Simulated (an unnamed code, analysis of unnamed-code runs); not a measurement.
# Ca_B in BP (F-43m), charge −1, part 2 of 2

One charge state (−1) of a substitutional impurity in BP (F-43m), run in a cell of 64 host atoms with 1 B taken out and 1 Ca put in.

unnamed code; plane-wave PAW DFT, LDA; relaxation and single points of a defect supercell at fixed charge in a uniform background.

So far: The structure; Relaxation, LDA.

## 3. Single point on the relaxed structure

Level of this step: plane-wave PAW DFT, LDA; single point of a charged defect supercell on the structure relaxed with LDA (unnamed code).

Defect states can disperse in a cell of this size, so the energy is taken again at a 2×2×2 shifted mesh, on the relaxed structure. This run also reports how far each state near the gap is spread, and the spin density at the nuclei.

The sampling is now a 2×2×2 shifted mesh.

File qm1_M2.point/input.yaml:

```yaml
crystal:
  checkpoint: "../qm1_M2.relax_smeared.run"
  host: checkpoint
total_charge: -1
basis:
  ecutwfc: 420
  xc_grid: 2
hamiltonian:
  xc: lda
kpoints:
  mp_grid: { grid: [2, 2, 2], shift: [0.5, 0.5, 0.5] }
magnetization:
  spin_polarized: true
  initial_magnetization: 2
  spin_locking: { lock_magnetization: hard }
scf:
  occupations: { method: fermi_dirac, width: 0.01 }
  max_iter: 80
output:
  forces: true
  eigenvalues: true
  charged_corrections:
    epsilon: 9.3
    static_epsilon: 9.45
    defect_position: [0.5, 0.5, 0.5]
  eigenstates: { localisation: true }
  populations: true
  efg: {}
  band_densities: [{ bands: [v1, v1] }, { bands: [c1, c1] }]
  write_density: true
  write_potential: true
  volumetric_format: npy
checkpoint:
  write: "../qm1_M2.point.run"
  compress: false
  write_wavefunctions: false
  write_every: 100000
```

Run with:

```bash
$ dft run input.yaml --threads 4 --pin off --max-ram 7536MiB --backend cpu --events-out ev --progress --plain --runs-dir out
```

Numbers of over 12 decimals in the logs are rounded to 6 here.

The program printed:

```text
[...]
crystal.checkpoint: the structure is that of <dir>, a `relax` run, at its step 14: its result, under lda at a charge of -1 e; 64 atoms read, 0 with a starting moment; no density is read with it (checkpoint.read); crystal.structure_sha256 for this input is
[...]
Crystal: 64 atoms, lattice volume = 724.303 Å³
Basis set: ecut = 420 eV, 14147 PW (Γ), exchange–correlation on 128×128×128 points (8 copies of the dense FFT grid, shifted against one another)
Bands: 197, of which v1, the nominal top of the filled ones, is band 132 counted from 1 (131 counted from 0)
Symmetry: 1 space group operations
[...]
k-points: 4 of 8 (time reversal used)
[...]
Starting moments: Σ|m| = 2 μB on 64 of 64 sites
[...]
SCF iter   1: F=—  HF=-29689.503833 eV  |F-HF|=—  |Δ(HF+E_count)|=         —  Δρ=5.06e-2 (↑5.06e-2 ↓4.80e-2)  dr2=1.13e2  dr2_m=2.06e-1  M=2.000 μB ∫|m|=2.000 μB  β_m=0.30  ethr=3.10e-3  ⟨swp⟩=10.5  Hψ=9505  notcnv=0  defer=127
[...]
spin=Collinear: Resta preconditioning applied to the charge; magnetization (m = ρ↑ − ρ↓) channel mixes plain (no charge-response kernel on spin).
SCF iter   2: F=—  HF=-29669.952512 eV  |F-HF|=—  |Δ(HF+E_count)|=    1.96e1  Δρ=3.11e-2 (↑3.10e-2 ↓3.11e-2)  dr2=3.25e1  dr2_m=3.27e-2  M=2.000 μB ∫|m|=2.000 μB  β_m=0.47  ethr=3.10e-3  ⟨swp⟩=3.2  Hψ=2992  notcnv=0  defer=460
[...]
SCF iter  11: F=-29658.423268 eV  HF=-29658.423268 eV  |F-HF|=2.84e-9  |Δ(HF+E_count)|=   9.99e-9  Δρ=3.38e-7 (↑3.06e-7 ↓3.38e-7)  dr2=4.68e-9  dr2_m=3.36e-11  M=2.000 μB ∫|m|=2.001 μB  ethr=3.31e-11  ⟨swp⟩=7.9  Hψ=7186  notcnv=0
SCF 1 converged in 11 iterations: F = -29658.423268 eV  dr2 = 4.68e-9
[...]
SCF converged after 11 iterations
Stability checked in part: among states of this total moment the steps that led to this state did not find it unstable. No probe was made; neither looks for a lower state of another moment (fixed_total_moment; see scf.lower_state_search)
Magnetization: 2.0000 μB (133.0000 up, 131.0000 down)
Absolute magnetization: 2.0015 μB (∫|ρ↑−ρ↓|, with the PAW one-centre terms)
[...]
Per-site moments (μB) at R_I (Å): [(0.00291186, 0.802846), (0.00574321, 0.799197), (0.013062, 0.803477), [... 61 left out ...]
Free energy (F): -29658.423268 eV
[...]
Internal energy: -29658.420551 eV  (E = F + TS)
E sigma→0 (E₀):  -29658.421909 eV
Entropy (-TS):   -0.002717 eV (-0.042 meV/atom)
Fermi energy:    10.608755 (↑ 11.220644, ↓ 9.962264) eV
[...]
--- Forces (eV/Å), atoms counted from 1 ---
  atom   1  B      0.00130557     0.00153395     0.06905859
  atom   2  B     -0.00625152    -0.00728026     0.02185115
  [... 5 atoms left out ...]
  atom   8  P      0.05879466     0.05730852    -0.23287588
  [... 18 atoms left out ...]
  atom  27  B     -0.01302737     0.01234646    -0.01927668
  [... 3 atoms left out ...]
  atom  31  P      0.11275896    -0.11238330     0.02403638
  [... 14 atoms left out ...]
  atom  46  P     -0.05756250    -0.05886846    -0.22868301
  [... 3 atoms left out ...]
  atom  50  B      0.01046758    -0.02875223     0.01386601
  atom  51  B      0.01344726    -0.01379097    -0.01988298
  [... 1 atom left out ...]
  atom  53  P     -0.11272482     0.11299034     0.02439220
  [... 3 atoms left out ...]
  atom  57  Ca     0.00122915     0.00083224     0.16612943
  atom  58  B     -0.00813468     0.02881899     0.01439244
  [... 1 atom left out ...]
  atom  60  B      0.02929620    -0.00830104     0.01429373
  [... 4 atoms left out ...]
  max |Σ_I F_I| component: 2.38e-5 eV/Å
--- PAW observables at the nuclei: V_zz in 10²¹ V/m², potentials from the cell's mean, atoms counted from 1 ---
  [... 14 lines on atoms farther from the defect left out ...]
  atom   8  P  V_zz =    -4.711590   η = 0.4546   by run symmetry: allowed
            electrostatic potential = -1497.151369 V   contact ρ = 15877.429776 e/Å³   contact ρ_s (e/Å³): all electrons +1.093640, valence +1.070996
  [... 36 lines on atoms farther from the defect left out ...]
  atom  27  B  V_zz =    -0.241901   η = 0.7777   by run symmetry: allowed
[...]
atom  31  P  V_zz =    -8.800885   η = 0.0678   by run symmetry: allowed
[...]
atom  46  P  V_zz =    -4.697419   η = 0.4587   by run symmetry: allowed
[...]
atom  50  B  V_zz =    -0.146308   η = 0.7663   by run symmetry: allowed
[...]
atom  51  B  V_zz =    -0.242159   η = 0.7768   by run symmetry: allowed
[...]
atom  53  P  V_zz =    -8.806624   η = 0.0669   by run symmetry: allowed
[...]
atom  57  Ca V_zz =    -1.696560   η = 0.0127   by run symmetry: allowed
[...]
atom  58  B  V_zz =    -0.146327   η = 0.7703   by run symmetry: allowed
[...]
atom  60  B  V_zz =    -0.146853   η = 0.7678   by run symmetry: allowed
[...]
--- Charged-cell corrections in eV (Makov–Payne, q = -1.000 e, ε = 9.300 of the electrons, 9.450 with the ions) ---
[...]
E_corr1          = +0.244589  (monopole, q²α_M/2εL)
  F Makov-Payne    = n/a  (the rows are of the electrons' constant alone; dft place-levels tells what screens the charge)
[...]
--- Band table (eV; the first three rows and the last of 8) ---
[...]
[... further k-points left out ...]
--- Löwdin populations: 64 sites ---
  site symbol       q [e]    m [muB]
     0      B      3.7154     0.0078
     1      B      3.7289     0.0168
  [... 5 atoms left out ...]
     7      P      4.5900     0.2461
  [... 18 atoms left out ...]
    26      B      3.7452     0.0281
  [... 3 atoms left out ...]
    30      P      4.7770     0.0160
  [... 14 atoms left out ...]
    45      P      4.5902     0.2469
  [... 3 atoms left out ...]
    49      B      3.7153     0.0132
    50      B      3.7450     0.0281
  [... 1 atom left out ...]
    52      P      4.7773     0.0155
  [... 3 atoms left out ...]
    56     Ca      8.2713     0.0082
    57      B      3.7153     0.0132
  [... 1 atom left out ...]
    59      B      3.7152     0.0132
  [... 4 atoms left out ...]
  spilling = 0.010364 (of n_electrons = 264.000000)
--- Band densities, each state counted as filled ---
  window                                       electrons  max residual (eV)  cut levels
  bands: [v1, v1]                    1.000000 + 1.000000             4.3e-4           0
  bands: [c1, c1]                    1.000000 + 1.000000             3.5e-4           0
```

It took 1.9 min on 4 threads of Arm Neoverse V1, shared host; peak memory 3 GiB.

The column dr2 measures how far the density is from self-consistency, as an energy; F and HF (Harris–Foulkes) agree once it is small.

Under LDA at a 2×2×2 shifted mesh the largest force component on this structure is 0.39 eV/Å, so it isn't at rest in these settings.

States next to the filling edge at the first k-point, on the run's own zero (eigenstates.tsv). The participation number counts the atoms that a state is spread over, of 64; bands count from 0.

```csv
spin,band,energy (eV),occupation,participation,largest share on,share
down,125,8.535,1.00,54.4,B9,0.03
down,126,8.683,1.00,24.5,P53,0.12
down,127,8.961,1.00,52.7,P31,0.03
down,128,9.131,1.00,55.9,P46,0.05
down,129,9.694,1.00,10.0,P8,0.28
down,130,9.901,1.00,12.0,P53,0.18
down,131,10.024,0.00,12.6,P46,0.25
down,132,11.187,0.00,55.7,Ca57,0.05
down,133,11.281,0.00,60.8,P6,0.03
down,134,11.560,0.00,53.2,Ca57,0.05
down,135,11.747,0.00,53.4,Ca57,0.05
up,127,8.933,1.00,52.7,P31,0.03
up,128,9.077,1.00,52.7,P46,0.06
up,129,9.503,1.00,9.6,P8,0.29
up,130,9.849,1.00,13.7,P46,0.23
up,131,9.874,1.00,12.0,P31,0.18
up,132,11.132,1.00,54.9,Ca57,0.05
up,133,11.248,0.06,60.8,P6,0.03
up,134,11.510,0.00,51.3,Ca57,0.05
up,135,11.698,0.00,54.6,Ca57,0.05
up,136,11.844,0.00,60.5,Ca57,0.03
up,137,11.889,0.00,60.5,P16,0.02
```

Under LDA at the first k-point of a 2×2×2 shifted mesh, the highest filled state is spin up, spread over 55 of 64 atoms, and the lowest empty one, 1.11 eV below it, is spin down, spread over 13 of 64 atoms.

Valence electrons by atom (Löwdin), nearest atoms first, with the excess over far atoms of the same element, which can also hold differences between inequivalent host sites (the log counts sites from 0):

```csv
atom,distance from the centre (Å),electrons,excess
Ca57,0.71,8.271,-
P53,2.08,4.777,0.561
P31,2.08,4.777,0.561
P46,2.75,4.590,0.374
P8,2.75,4.590,0.374
B51,3.20,3.745,0.008
B27,3.21,3.745,0.008
B60,3.21,3.715,-0.022
```

The largest moments in the atoms' spheres: P46 0.08, P8 0.08, Ca57 0.05, B17 0.04, B19 0.02, B59 0.02 μB.

Contact couplings A = (2/3) μ0 ge μB gN μN ρs / (2S h), for each element's most abundant magnetic isotope:

```csv
atom,isotope,distance from the centre (Å),contact spin density (e/Å³),A (MHz)
P8,31P,2.75,1.09,146.8
P46,31P,2.75,1.09,146.2
P47,31P,4.94,0.448,60.2
P45,31P,4.94,0.448,60.1
P7,31P,4.94,0.448,60.1
P5,31P,4.94,0.447,60.0
P6,31P,4.93,0.343,46.0
P48,31P,4.93,0.342,46.0
P39,31P,5.82,0.285,38.3
P13,31P,5.82,0.285,38.2
```

Spin density in the bc plane at fractional x = 0.500, through the centre, with atoms of B and Ca within 0.45 Å of it.

Ten even steps from '0' (-0.01 × 1e-2 e/Å³) to '9' (2.04 × 1e-2 e/Å³), each cell a mean:
```
5532222210000000122221123
4311222110000000111111123
2101232100000000011100012
1002332100000000001000011
0012342211000000011111000
0011221221100000011121100
0001100221100000010011000
0000000111100000000000000
0000000111100000000000000
0000111111121000000111000
0001222221584111111111000
0001233334796211111111100
0001233223795211111111100
0001122211342111101111000
0000111111100000000000000
0000000111100000000000000
0000000121100000000000000
0011111221100000011011100
0012332221000000011111000
0012342100000000001100001
1001332100000000011000011
3200222110000000111110113
5421222210000000112111124
3642222210000001122221122
```
Columns run along b (9.0 Å), rows up along c (9.0 Å). Atoms in or near the plane, at fractional coordinates: B at (0.00, 0.00), B at (0.25, 0.24), B at (0.00, 0.50), B at (0.25, 0.76), B at (0.50, 0.00), B at (0.75, 0.25), Ca at (0.42, 0.50), B at (0.75, 0.75).

Electrostatic potential energy in the bc plane at fractional x = 0.500, through the centre, with atoms of B and Ca within 0.45 Å of it. With pseudopotentials it is smooth inside the atoms' cores, unlike the true potential.

Ten even steps from '_' (-49 eV) to '@' (12 eV), each cell a mean:
```
..==%%@@@@@@@@@@@@@@%%==..::**@@@@@@@@@@@@@@@@##::
**%%@@@@@@@@@@@@@@@@@@%%####%%@@@@@@@@@@@@@@@@%%##
@@@@@@@@@@@@@@@@@@@@@@@@@@@@@@@@@@@@@@@@@@@@@@@@@@
@@@@@@@@@@%%%%%%@@@@@@@@@@@@@@@@@@@@%%%%@@@@@@@@@@
@@@@@@@@%%==::==%%@@@@@@@@@@@@@@@@##==--**@@@@@@@@
@@@@@@@@##..__::##@@@@@@@@@@@@@@@@++____==%%@@@@@@
@@@@@@@@%%--..==%%@@@@@@@@@@@@@@@@**::..++%%@@@@@@
@@@@@@@@@@%%##%%@@@@@@@@@@@@@@@@@@%%####%%@@@@@@@@
@@@@@@@@@@@@@@@@@@@@@@@@@@@@@@@@@@@@@@@@@@@@@@@@@@
%%%%@@@@@@@@@@@@%%##****%%@@@@@@@@@@@@@@@@@@@@@@%%
--**%%@@@@@@@@@@##==..::++%%@@@@@@@@@@@@@@@@@@%%==
__--%%@@@@@@@@%%**..____--##@@@@@@@@@@@@@@@@@@**..
..==%%@@@@@@@@@@**::____==%%@@@@@@@@@@@@@@@@@@##::
**%%@@@@@@@@@@@@%%**====##@@@@@@@@@@@@@@@@@@@@%%##
@@@@@@@@@@@@@@@@@@%%%%%%@@@@@@@@@@@@@@@@@@@@@@@@@@
@@@@@@@@@@@@%%@@@@@@@@@@@@@@@@@@@@@@%%%%@@@@@@@@@@
@@@@@@@@%%**==**%%@@@@@@@@@@@@@@@@##==--##@@@@@@@@
@@@@@@@@##..__::##@@@@@@@@@@@@@@@@++____==%%@@@@@@
@@@@@@@@%%::__--##@@@@@@@@@@@@@@@@**....++%%@@@@@@
@@@@@@@@%%##++##%%@@@@@@@@@@@@@@@@%%##**%%@@@@@@@@
@@@@@@@@@@@@@@@@@@@@@@@@@@@@@@@@@@@@@@@@@@@@@@@@@@
%%%%@@@@@@@@@@@@@@@@@@@@%%%%@@@@@@@@@@@@@@@@@@@@%%
--**%%@@@@@@@@@@@@@@@@**--==##@@@@@@@@@@@@@@@@%%==
__--%%@@@@@@@@@@@@@@%%--____++@@@@@@@@@@@@@@@@**__
```
Columns run along b (9.0 Å; values clipped at the 3rd and 97th percentile), rows up along c (9.0 Å). Atoms in or near the plane, at fractional coordinates: B at (0.00, 0.00), B at (0.25, 0.24), B at (0.00, 0.50), B at (0.25, 0.76), B at (0.50, 0.00), B at (0.75, 0.25), Ca at (0.42, 0.50), B at (0.75, 0.75).

Valence density in the bc plane at fractional x = 0.500, through the centre, with atoms of B and Ca within 0.45 Å of it. It is the smooth field of the valence electrons, not physical close to the nuclei.

Ten steps, logarithmic in the rise over the least value, from '0' (0.1 e/Å³) to '9' (6.3 e/Å³), each cell a mean:
```
5543210013455553210012345
4443221123444443321123344
3333333333333333333333333
2233444443322223344444322
1123455543210112445554321
0023454543100012454454310
0123455543100012345554310
1123444432100123344444321
3333333322211123333333333
4443322224654223222223344
5543211247886322211012345
4543210268997421100012345
4543210258997422110012345
4443221136775322221122344
3333332223332223332233333
2233444332100123344443322
0123455442100012345554321
0023454543100012354454310
0123454543210012455454310
1223455443221123344444321
3333333333333333333333333
4443322223344443322223344
5543211123455543211112345
4543100013454453210012354
```
Columns run along b (9.0 Å), rows up along c (9.0 Å). Atoms in or near the plane, at fractional coordinates: B at (0.00, 0.00), B at (0.25, 0.24), B at (0.00, 0.50), B at (0.25, 0.76), B at (0.50, 0.00), B at (0.75, 0.25), Ca at (0.42, 0.50), B at (0.75, 0.75).

From the caveats of place-levels on the LDA run of this state at a 2×2×2 shifted mesh, each cut to its opening words:

- charge −1 (2 μB): it parts from the run at its places by a charge that spreads by about 4 Å along one vector (1.6 Å or more is wide), by its potential at epsilon 9.3, taken for [...]
- charge −1 (2 μB): its alignment with the host at atomic sites is doubtful: the mean over the far sites moves by -0.1933 eV from their farther parts to their nearer, more than [...]
- charge −1 (2 μB): the host's ions (past the first shell or, of a walk that freed a part, those that it held) aren't shown at rest: they stand up to 0.101 Å off their sites, [...]
- charge −1 (2 μB): its displacements don't fall off away from the defect: farther atoms stand 0.022 Å off the host's places
- charge −1 (2 μB): its moments are held at its close (magnetization.spin_locking), by a field of 0.599 eV a Bohr magneton, and its energy and levels are of the state that this [...]

## 4. Summary of results

```yaml
charge: −1
total_moment: 2.00 μB, locked in the input
energy_over_the_lowest_state_of_this_charge_uncorrected: 0.96 eV
energy_gained_in_the_first_finished_relaxation_of_this_state_as_set_up: 12.65 eV, from the randomly displaced start
largest_displacement_from_the_ideal_sites: 0.80 Å
neighbours_of_ca57: P 2.42, P 2.42, P 2.56, P 2.56, B 2.77, B 2.77, B 2.77, B 2.77 Å
move_of_ca57_off_its_site: 0.71 Å
highest_filled_state_at_the_first_k_point: spin up, spread over 55 of 64 atoms
lowest_empty_state_at_the_first_k_point: 1.11 eV below it, spin down, spread over 13 of 64 atoms
```

What this shows: At charge −1 the cell relaxes by 12.65 eV from its start (a figure that depends in part on that start) in its first finished relaxation; after the last one (LDA) atoms stand up to 0.80 Å from the ideal sites; at the first k-point the highest filled state is spread over 55 of 64 atoms and the lowest empty one lies 1.11 eV below it. place-levels (LDA) holds charge −1 at 0 μB (lowest) and 2 μB (0.96 eV over the lowest), and puts (0/−1) at 0.64 eV above the valence top, with a gap of 1.14 eV. Another run of this charge, with another spin or start, lies 0.96 eV lower under LDA at a 2×2×2 shifted mesh, so this is not the ground state. The energy fell by 12.652 eV from the randomly displaced start; against the sites as typed, P8 ends farthest off, by 0.80 Å, once the mean shift is taken out. Ca57 ends 0.71 Å from where it was put, so the defect's name tells the start alone. Under LDA the spin or a carrier reads as spread out; as far as it is, those hyperfine couplings shrink as the cell grows and aren't those of a centre alone. Keep in mind: the images are only 9.0 Å apart; LDA makes the gap too small and tends to spread out bound carriers; force components of up to 0.39 eV/Å remain in a run at the final settings.

[Logs are printed without paths, hosts, clocks, repeated set-up lines and the standing remarks that a program may print on its own settings, such as how far it seeks lower states.]

[Hosts, paths, dates, database ids (printed as entryN), source tags and the programs' standing remarks are cut or masked in the printed files.]

[A defect's name tells the site on which it was built; relaxed atoms can leave that site.]

[For some hosts the program warned that the k-mesh of the response run may be too coarse for force constants and the static dielectric constant; such warnings are not shown here.]
